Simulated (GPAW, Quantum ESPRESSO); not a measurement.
The B K edge of atom 1 in LiB (P6_3/mmc), with 2 B at 1.55 Å (linear, site symmetry -6m2), was computed in 2 ways: excited-electron core hole (neutral cell) and no core hole. Program and functional: GPAW, LDA, Gaussian full width 0.9 eV up to 4 eV, rising linearly to 3.5 eV at 25 eV; cells of 4 and 12 atoms (the run without a hole in the smaller).

Each run is counted from its own lowest empty level or Fermi level and scaled to a mean of 1 over its first 20 eV.

```
E (eV)  run 1  run 2
  -2.0   0.00   0.00
  -1.4   0.00   0.00
  -0.8   0.01   0.02
  -0.2   0.21   0.27
   0.4   0.61   0.71
   1.0   0.84   0.60
   1.6   0.80   0.57
   2.2   0.69   0.63
   2.8   0.80   0.47
   3.4   1.23   0.59
   4.0   1.85   0.82
   4.6   1.90   1.05
   5.2   1.49   1.25
   5.8   1.34   1.37
   6.4   1.32   1.37
   7.0   1.56   1.37
   7.6   1.76   1.48
   8.2   1.43   1.85
   8.8   0.91   1.91
   9.4   0.66   1.44
  10.0   0.70   0.99
  10.6   0.86   0.91
  11.2   0.98   1.09
  11.8   0.98   1.29
  12.4   0.89   1.32
  13.0   0.78   1.22
  13.6   0.65   1.07
  14.2   0.53   0.88
  14.8   0.48   0.70
  15.4   0.51   0.58
  16.0   0.59   0.55
  16.6   0.72   0.58
  17.2   0.86   0.65
  17.8   0.99   0.76
  18.4   1.09   0.88
  19.0   1.14   0.99
  19.6   1.15   1.08
  20.2   1.12   1.15
  20.8   1.07   1.19
  21.4   0.99   1.20
  22.0   0.91   1.17
  22.6   0.86   1.09
  23.2   0.85   1.00
  23.8   0.87   0.93
  24.4   0.89   0.91
  25.0   0.89   0.94
  25.6   0.87   1.02
  26.2   0.83   1.11
  26.8   0.78   1.20
  27.4   0.73   1.26
  28.0   0.68   1.29
  28.6   0.62   1.28
  29.2   0.56   1.21
  29.8   0.50   1.10
  30.4   0.47   0.95
```

Which run is which?

Run 1: excited-electron core hole (neutral cell) (area from −2 to 6 eV 6.9, main maxima 1.2 eV (0.86), 4.3 eV (1.99), 7.5 eV (1.76), 11.5 eV (1.00) and 19.4 eV (1.15)). Run 2: no core hole (area from −2 to 6 eV 4.9, main maxima 0.5 eV (0.73), 8.6 eV (1.96), 12.2 eV (1.33) and 21.2 eV (1.20)). With each curve scaled to its own mean, the area from −2 to 6 eV with the hole is 6.9 against 4.9, and the centre of weight from −1 to 20 eV moves by -0.6 eV: the hole pulls the absorber's empty states down.

What the underlying runs cost (GPAW, LDA, LiB, cutoff 500 eV), all on 4 MPI ranks of Arm Neoverse V2, shared host:

| run | atoms | k-mesh | spectrum's k-mesh | empty bands | core hole | wall time |
| --- | --- | --- | --- | --- | --- | --- |
| SCF | 4 | 7×7×8 | – | – | – | 8.7 s |
| core-level spectrum | 4 | 10×10×11 | 9×9×10 | 29 | – | 5.4 min |
| core-level spectrum | 12 | 5×5×5 | 6×6×6 | 80 | XCH | 2.9 min |

[Banner, clock and machine lines of the logs are left out without a mark of their own.]

[Logs are printed without paths, hosts, clocks, repeated set-up lines and the standing remarks that a program may print on its own settings, such as how far it seeks lower states.]

[Hosts, paths, dates, database ids (printed as entryN), source tags and the programs' standing remarks are cut or masked in the printed files.]

[Lists of maxima count a maximum above −3 eV only where it reaches 4 % of the highest in the window and stands out from its surroundings by 2 % of it (1.5 % where it reaches 55 %); shoulders and weaker maxima are passed over, and of the rest the first, up to two pre-edge ones and the few strongest are named.]

[This study's Quantum ESPRESSO runs used version 7.5.]
